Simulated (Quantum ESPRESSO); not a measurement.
# Monolayer ZrS3: surface electronic structure, part 2 of 5

How far below the vacuum do the levels of monolayer ZrS3 lie, and where along the normal do they sit?

Quantum ESPRESSO 7.5; DFT, PBEsol, plane waves, ultrasoft GBRV pseudopotentials, scalar-relativistic.

So far. Step 2 (The crystal that the slab is cut from): At this level the gap is 1.05 eV on the k-mesh of the self-consistent run, which can miss the band edges.

## 3. Relaxation

System of this step: ZrS3. The cell holds 8 atoms: 6 S and 2 Zr. Cell: a = 5.178 Å, b = 3.652 Å, c = 20.912 Å, α = 90.0°, β = 90.0°, γ = 90.0°. It derives from ZrS3. How the cell was made: sheets cut from a layered crystal; 1 sheet. Regions: L1, 2 atoms (2 S); L2, 1 atom (1 Zr); L3, 1 atom (1 S); in, 2 atoms (1 S and 1 Zr); rest, 2 atoms (2 S). Vacuum lies along c.

The cut or typed positions aren't at rest, and spectra shift with geometry, so the relaxation comes first. A dispersion term is on.

File relax.in:

```
&control
  calculation = 'vc-relax'
  prefix = 'pes'
  outdir = './tmp'
  pseudo_dir = './pp'
  tprnfor = .true.
  nstep = 45
  forc_conv_thr = 0.00117
/
&system
  ibrav = 0
  nat = 8
  ntyp = 2
  ecutwfc = 40.0
  ecutrho = 200.0
  occupations = 'smearing'
  nbnd = 38
  smearing = 'fd'
  degauss = 0.00147
  vdw_corr = 'dft-d3'
  dftd3_version = 4
/
&electrons
  conv_thr = 8e-09
  mixing_beta = 0.3
  electron_maxstep = 120
  mixing_mode = 'local-TF'
/
&ions
/
&cell
  cell_dofree = '2Dxy'
/
ATOMIC_SPECIES
S 32.0600 s_pbesol_v1.4.uspp.F.UPF
Zr 91.2240 zr_pbesol_v1.uspp.F.UPF
CELL_PARAMETERS angstrom
 5.178484273 0.000000000 0.000000000
 0.000000000 3.651624660 0.000000000
 0.000000000 0.000000000 20.912011088
ATOMIC_POSITIONS crystal
S 0.936644859 0.250000000 0.641354437
S 0.334358237 0.250000000 0.641231533
Zr 0.135204167 0.750000000 0.566202091
S 0.635296352 0.750000000 0.523026102
S 0.135250859 0.250000000 0.476973898
Zr 0.635343044 0.250000000 0.433797909
S 0.436188974 0.750000000 0.358768467
S 0.833902352 0.750000000 0.358645563
K_POINTS automatic
4 6 1 0 0 0
```

Command:

```console
> OMP_NUM_THREADS=1 mpirun -n 8 pw.x -nk 2 -in relax.in > relax.out
```

The log of the run:

```text
[banner, memory and clock lines left out]
Program PWSCF v.7.5 starts

          URL

     Message from routine setup:
     using ibrav=0 with symmetry is DISCOURAGED, use correct ibrav instead

     bravais-lattice index     =            0
     lattice parameter (alat)  =       9.7859  a.u.
     unit-cell volume          =    2668.5859 (a.u.)^3
     number of atoms/cell      =            8
     number of atomic types    =            2
     number of electrons       =        60.00
     number of Kohn-Sham states=           38
     kinetic-energy cutoff     =      40.0000  Ry
     charge density cutoff     =     200.0000  Ry
     scf convergence threshold =      8.0E-09
     mixing beta               =       0.3000
     number of iterations used =            8  local-TF  mixing
     energy convergence thresh.=      1.0E-04
     force convergence thresh. =      1.2E-03
     press convergence thresh. =      5.0E-01
     Exchange-correlation= SLA  PW   PSX  PSC
                           (   1   4  10   8   0   0   0)
     nstep                     =           45

     celldm(1)=   9.785917  celldm(2)=   0.000000  celldm(3)=   0.000000
     celldm(4)=   0.000000  celldm(5)=   0.000000  celldm(6)=   0.000000

     crystal axes: (cart. coord. in units of alat)
               a(1) = (   1.000000   0.000000   0.000000 )
               a(2) = (   0.000000   0.705153   0.000000 )
               a(3) = (   0.000000   0.000000   4.038249 )

     reciprocal axes: (cart. coord. in units 2 pi/alat)
               b(1) = (  1.000000  0.000000  0.000000 )
               b(2) = (  0.000000  1.418132  0.000000 )
               b(3) = (  0.000000  0.000000  0.247632 )

     PseudoPot. # 1 for S  read from file:
     ./pp/s_pbesol_v1.4.uspp.F.UPF
     Pseudo is Ultrasoft + core correction, Zval =  6.0
     Generated by new atomic code, or converted to UPF format
     Using radial grid of  907 points,  6 beta functions with:
                l(1) =   0
                l(2) =   0
                l(3) =   1
                l(4) =   1
                l(5) =   2
                l(6) =   2
     Q(r) pseudized with  8 coefficients,  rinner =    1.300   1.300   1.300
                                                       1.300   1.300

     PseudoPot. # 2 for Zr read from file:
     ./pp/zr_pbesol_v1.uspp.F.UPF
     Pseudo is Ultrasoft + core correction, Zval = 12.0
     Generated by new atomic code, or converted to UPF format
     Using radial grid of  887 points,  6 beta functions with:
                l(1) =   0
                l(2) =   0
                l(3) =   1
                l(4) =   1
                l(5) =   2
                l(6) =   2
     Q(r) pseudized with  6 coefficients,  rinner =    1.200   1.200   1.200
                                                       1.200   1.200

     atomic species   valence    mass     pseudopotential
     S                 6.00    32.06000     S ( 1.00)
     Zr               12.00    91.22400     Zr( 1.00)

      2 Sym. Ops. (no inversion) found ( 1 have fractional translation)

   Cartesian axes

     site n.     atom                  positions (alat units)
         1        S      tau(   1) = (   0.9366449   0.1762883   2.5899492  )
         2        S      tau(   2) = (   0.3343582   0.1762883   2.5894529  )
         3        Zr     tau(   3) = (   0.1352042   0.5288649   2.2864653  )
         4        S      tau(   4) = (   0.6352964   0.5288649   2.1121099  )
         5        S      tau(   5) = (   0.1352509   0.1762883   1.9261396  )
         6        Zr     tau(   6) = (   0.6353430   0.1762883   1.7517842  )
         7        S      tau(   7) = (   0.4361890   0.5288649   1.4487966  )
         8        S      tau(   8) = (   0.8339024   0.5288649   1.4483002  )

     DFT-D3 Dispersion Correction (3-body terms):
       Reference C6 values for interpolation:

         atom   Coordination number   C6
         S          0.000           268.01
         S          0.995           261.99
         S          1.990           251.62
         Zr         0.000          3645.44
         Zr         1.935          1137.36
         Zr         3.911           917.38

       Values used:

         atom   Coordination number  R0_AB[au]  C6      C8
         S          3.218            3.128    251.62  12327.25
         S          3.219            3.128    251.62  12327.25
         Zr         9.488            3.836    917.38 152111.45
         S          4.308            3.128    251.62  12327.25
         S          4.308            3.128    251.62  12327.25
         Zr         9.488            3.836    917.38 152111.45
         S          3.219            3.128    251.62  12327.25
         S          3.218            3.128    251.62  12327.25

         Molecular C6 ( Ry / a.u.^6 ) =     24155.95

     number of k points=    12  Fermi-Dirac smearing, width (Ry)=  0.0015
                       cart. coord. in units 2pi/alat
        k(    1) = (   0.0000000   0.0000000   0.0000000), wk =   0.0833333
        k(    2) = (   0.0000000   0.2363553   0.0000000), wk =   0.1666667
        k(    3) = (   0.0000000   0.4727105   0.0000000), wk =   0.1666667
        k(    4) = (   0.0000000  -0.7090658   0.0000000), wk =   0.0833333
        k(    5) = (   0.2500000   0.0000000   0.0000000), wk =   0.1666667
        k(    6) = (   0.2500000   0.2363553   0.0000000), wk =   0.3333333
        k(    7) = (   0.2500000   0.4727105   0.0000000), wk =   0.3333333
        k(    8) = (   0.2500000  -0.7090658   0.0000000), wk =   0.1666667
        k(    9) = (  -0.5000000   0.0000000   0.0000000), wk =   0.0833333
        k(   10) = (  -0.5000000   0.2363553   0.0000000), wk =   0.1666667
        k(   11) = (  -0.5000000   0.4727105   0.0000000), wk =   0.1666667
        k(   12) = (  -0.5000000  -0.7090658   0.0000000), wk =   0.0833333

     Dense  grid:   127283 G-vectors     FFT dimensions: (  45,  32, 180)

     Smooth grid:    91071 G-vectors     FFT dimensions: (  40,  30, 160)

     Initial potential from superposition of free atoms

     starting charge      59.9958, renormalised to      60.0000

     negative rho (up, down):  1.257E-01 0.000E+00
     Starting wfcs are   50 randomized atomic wfcs

     per-process dynamical memory:    47.5 Mb

     Self-consistent Calculation

     iteration #  1     ecut=    40.00 Ry     beta= 0.30
     Davidson diagonalization with overlap
     ethr =  1.00E-02,  avg # of iterations =  2.2

     Threshold (ethr) on eigenvalues was too large:
     Diagonalizing with lowered threshold

     Davidson diagonalization with overlap
[...]
Threshold (ethr) on eigenvalues was too large:
     Diagonalizing with lowered threshold

[...]
End of self-consistent calculation

          k = 0.0000 0.0000 0.0000 ( 11317 PWs)   bands (ev):

[...]
k = 0.0000 0.2422 0.0000 ( 11378 PWs)   bands (ev):

[...]
k = 0.0000 0.4844 0.0000 ( 11420 PWs)   bands (ev):

[...]
k = 0.0000-0.7267 0.0000 ( 11458 PWs)   bands (ev):

[...]
k = 0.2567 0.0000 0.0000 ( 11364 PWs)   bands (ev):

[...]
k = 0.2567 0.2422 0.0000 ( 11394 PWs)   bands (ev):

[...]
k = 0.2567 0.4844 0.0000 ( 11415 PWs)   bands (ev):

[...]
k = 0.2567-0.7267 0.0000 ( 11416 PWs)   bands (ev):

[...]
3.3147   3.3149   3.7073   3.7073   4.5632   4.5632

          k =-0.5133 0.0000 0.0000 ( 11376 PWs)   bands (ev):

[...]
1.6025   1.6034   2.9537   2.9542   3.9259   3.9270

          k =-0.5133 0.2422 0.0000 ( 11398 PWs)   bands (ev):

[...]
2.1856   2.1881   3.2894   3.2900   3.7661   3.7671

          k =-0.5133 0.4844 0.0000 ( 11430 PWs)   bands (ev):

   -48.3492 -48.3492 -26.6482 -26.6482 -26.5455 -26.5454 -26.3511 -26.3510
   -14.3819 -14.3817 -11.6894 -11.6893 -10.7831 -10.7828  -4.7082  -4.7071
    -3.9564  -3.9556  -3.4670  -3.4642  -3.0211  -3.0206  -2.8444  -2.8428
    -1.9664  -1.9630  -1.3023  -1.3017  -0.9834  -0.9825   1.5366   1.5370
     3.0988   3.1012   3.3359   3.3367   4.2993   4.3007

          k =-0.5133-0.7267 0.0000 ( 11420 PWs)   bands (ev):

   -48.3453 -48.3453 -26.7168 -26.7167 -26.5284 -26.5284 -26.3447 -26.3446
   -14.3178 -14.3176 -11.5265 -11.5264 -10.7586 -10.7584  -5.1422  -5.1421
    -3.8814  -3.8813  -3.4240  -3.4239  -3.1557  -3.1556  -2.7707  -2.7706
    -2.0818  -2.0818  -1.5900  -1.5899  -1.0561  -1.0560   1.5827   1.5830
     3.2746   3.2746   3.7120   3.7120   4.2566   4.2566

     the Fermi energy is     0.4943 ev

!    total energy              =    -343.22617850 Ry
[...]
smearing contrib. (-TS)   =      -0.00000000 Ry
     internal energy E=F+TS    =    -343.22617850 Ry

     The total energy is F=E-TS. E is the sum of the following terms:
     one-electron contribution =   -2013.76122353 Ry
     hartree contribution      =    1014.37047579 Ry
     xc contribution           =     -85.75909353 Ry
     ewald contribution        =     742.06913427 Ry
     DFT-D3 Dispersion         =      -0.14547150 Ry

     convergence has been achieved in  14 iterations

[...]
Forces acting on atoms (cartesian axes, Ry/au):

     atom    1 type  1   force =    -0.00000003    0.00000000    0.00055481
     atom    2 type  1   force =    -0.00003514    0.00000000    0.00059056
     atom    3 type  2   force =     0.00001694    0.00000000    0.00079226
     atom    4 type  1   force =     0.00000729    0.00000000   -0.00018309
     atom    5 type  1   force =    -0.00000618    0.00000000    0.00018578
     atom    6 type  2   force =    -0.00001743    0.00000000   -0.00079775
     atom    7 type  1   force =     0.00004478    0.00000000   -0.00059013
     atom    8 type  1   force =    -0.00001023    0.00000000   -0.00055244

     Total force =     0.001627     Total SCF correction =     0.000027

     Computing stress (Cartesian axis) and pressure

[...]
total   stress  (Ry/bohr**3)                   (kbar)     P=        0.40
  -0.00000752   0.00000000  -0.00000017           -1.11        0.00       -0.03
   0.00000000   0.00001061   0.00000000            0.00        1.56        0.00
  -0.00000017   0.00000000   0.00000516           -0.03        0.00        0.76

     Energy error            =      9.3E-05 Ry
     Gradient error          =      8.0E-04 Ry/Bohr
     Cell gradient error     =      1.6E+00 kbar

     number of scf cycles    =   8
     number of bfgs steps    =   7

     enthalpy           old  =    -343.2260854925 Ry
     enthalpy           new  =    -343.2261784950 Ry

     CASE: enthalpy          _new < enthalpy          _old

     new trust radius        =       0.0102795928 bohr
     new conv_thr            =            8.0E-11 Ry

     new unit-cell volume =   2537.05576 a.u.^3 (   375.95288 Ang^3 )
     density =      1.65548 g/cm^3

CELL_PARAMETERS (angstrom)
   5.040303053   0.000000000   0.000000000
   0.000000000   3.566818094   0.000000000
   0.000000000   0.000000000  20.912011088

ATOMIC_POSITIONS (crystal)
S                0.9291460280        0.2500000000        0.6396022461
S                0.3418487588        0.2500000000        0.6395064367
Zr               0.1352829432        0.7500000000        0.5652706230
S                0.6352853252        0.7500000000        0.5239685335
S                0.1352593584        0.2500000000        0.4760313516
Zr               0.6352628450        0.2500000000        0.4347297430
S                0.4287045919        0.7500000000        0.3604928544
S                0.8413989935        0.7500000000        0.3603982118

     XML data file
     NEW-OLD atomic charge density approx. for the potential
     New effective cutoffs (rho, wfc):  211.02   42.20

[...]
per-process dynamical memory:    66.7 Mb

     Self-consistent Calculation

[...]
Threshold (ethr) on eigenvalues was too large:
     Diagonalizing with lowered threshold

[...]
Davidson diagonalization with overlap
     ethr =  6.05E-10,  avg # of iterations =  2.2

     negative rho (up, down):  1.269E-01 0.000E+00

     total energy              =    -343.22620757 Ry
     estimated scf accuracy    <       0.00000019 Ry

     iteration #  5     ecut=    40.00 Ry     beta= 0.30
     Davidson diagonalization with overlap
     ethr =  3.09E-10,  avg # of iterations =  2.0

     negative rho (up, down):  1.269E-01 0.000E+00

     total energy              =    -343.22620758 Ry
     estimated scf accuracy    <       0.00000004 Ry

     iteration #  6     ecut=    40.00 Ry     beta= 0.30
     Davidson diagonalization with overlap
     ethr =  6.32E-11,  avg # of iterations =  3.6

     negative rho (up, down):  1.269E-01 0.000E+00

     total energy              =    -343.22620760 Ry
     estimated scf accuracy    <       0.00000001 Ry

     iteration #  7     ecut=    40.00 Ry     beta= 0.30
     Davidson diagonalization with overlap
     ethr =  2.14E-11,  avg # of iterations =  2.0

     negative rho (up, down):  1.269E-01 0.000E+00

     total energy              =    -343.22620760 Ry
     estimated scf accuracy    <          5.3E-09 Ry

     iteration #  8     ecut=    40.00 Ry     beta= 0.30
     Davidson diagonalization with overlap
     ethr =  8.77E-12,  avg # of iterations =  2.2

     negative rho (up, down):  1.269E-01 0.000E+00

     total energy              =    -343.22620761 Ry
     estimated scf accuracy    <          3.4E-09 Ry

     iteration #  9     ecut=    40.00 Ry     beta= 0.30
     Davidson diagonalization with overlap
     ethr =  5.59E-12,  avg # of iterations =  2.0

     negative rho (up, down):  1.269E-01 0.000E+00

     total energy              =    -343.22620762 Ry
     estimated scf accuracy    <          1.8E-09 Ry

     iteration # 10     ecut=    40.00 Ry     beta= 0.30
     Davidson diagonalization with overlap
     ethr =  3.04E-12,  avg # of iterations =  2.1

     negative rho (up, down):  1.269E-01 0.000E+00

     total energy              =    -343.22620762 Ry
     estimated scf accuracy    <          4.7E-10 Ry

     iteration # 11     ecut=    40.00 Ry     beta= 0.30
     Davidson diagonalization with overlap
     ethr =  7.86E-13,  avg # of iterations =  2.0

     negative rho (up, down):  1.269E-01 0.000E+00

     total energy              =    -343.22620762 Ry
     estimated scf accuracy    <          5.0E-10 Ry

     iteration # 12     ecut=    40.00 Ry     beta= 0.30
     Dav
```

Run time: 5.2 min. Hardware: 8 MPI ranks of Arm Neoverse V2, shared host; 42 min of CPU time.

Step by step:

```tsv
step	energy less that of the first step (eV)	largest force (eV/Å)	volume (Å³)
1	0.0000	0.3653	395.44
2	-0.0373	0.2927	393.00
3	-0.0728	0.2336	390.18
4	-0.1149	0.1546	385.78
5	-0.1495	0.1215	378.90
6	-0.1534	0.0960	376.38
7	-0.1545	0.0580	375.97
8	-0.1558	0.0205	375.85
9	-0.1562	0.0415	375.95
10	-0.1564	0.0459	376.01
11	-0.1566	0.0409	376.02
12	-0.1569	0.0194	375.90
13	-0.1570	0.0074	375.77
14	-0.1564	0.0075	375.77
```

```tsv
cell as run	before	after	change
a (Å)	5.178	5.028	-2.9 %
b (Å)	3.652	3.574	-2.1 %
```

The atoms that moved most (Å, along periodic axes as changes of fractional coordinates times the final cell, across vacuum about the mean position):

```tsv
atom	dx	dy	dz	length
S1	-0.040	0.000	-0.034	0.053
S8	0.040	0.000	0.034	0.053
S2	0.040	0.000	-0.033	0.052
S7	-0.040	0.000	0.033	0.052
Zr6	-0.001	0.000	0.014	0.014
Zr3	0.001	0.000	-0.014	0.014
S5	0.000	0.000	-0.012	0.012
S4	0.000	0.000	0.012	0.012
```

Numbers from this step:

```yaml
free_energy: -4669.8307 eV
fermi_energy: 0.4757 eV
pressure: -0.01 GPa
gap_on_the_k_mesh: 0.9347 eV
```

The relaxation ends with a largest force of 0.0075 eV/Å.

(Part 2 of 5 ends here.)

[Logs are printed without paths, hosts, clocks, repeated set-up lines and the standing remarks that a program may print on its own settings, such as how far it seeks lower states.]

[Hosts, paths, dates, database ids (printed as entryN), source tags and the programs' standing remarks are cut or masked in the printed files.]

[Maps of the electrostatic potential energy from the unnamed code leave out the sawtooth potential of an applied field or a dipole correction, so their vacuum need not be flat; work functions include it.]
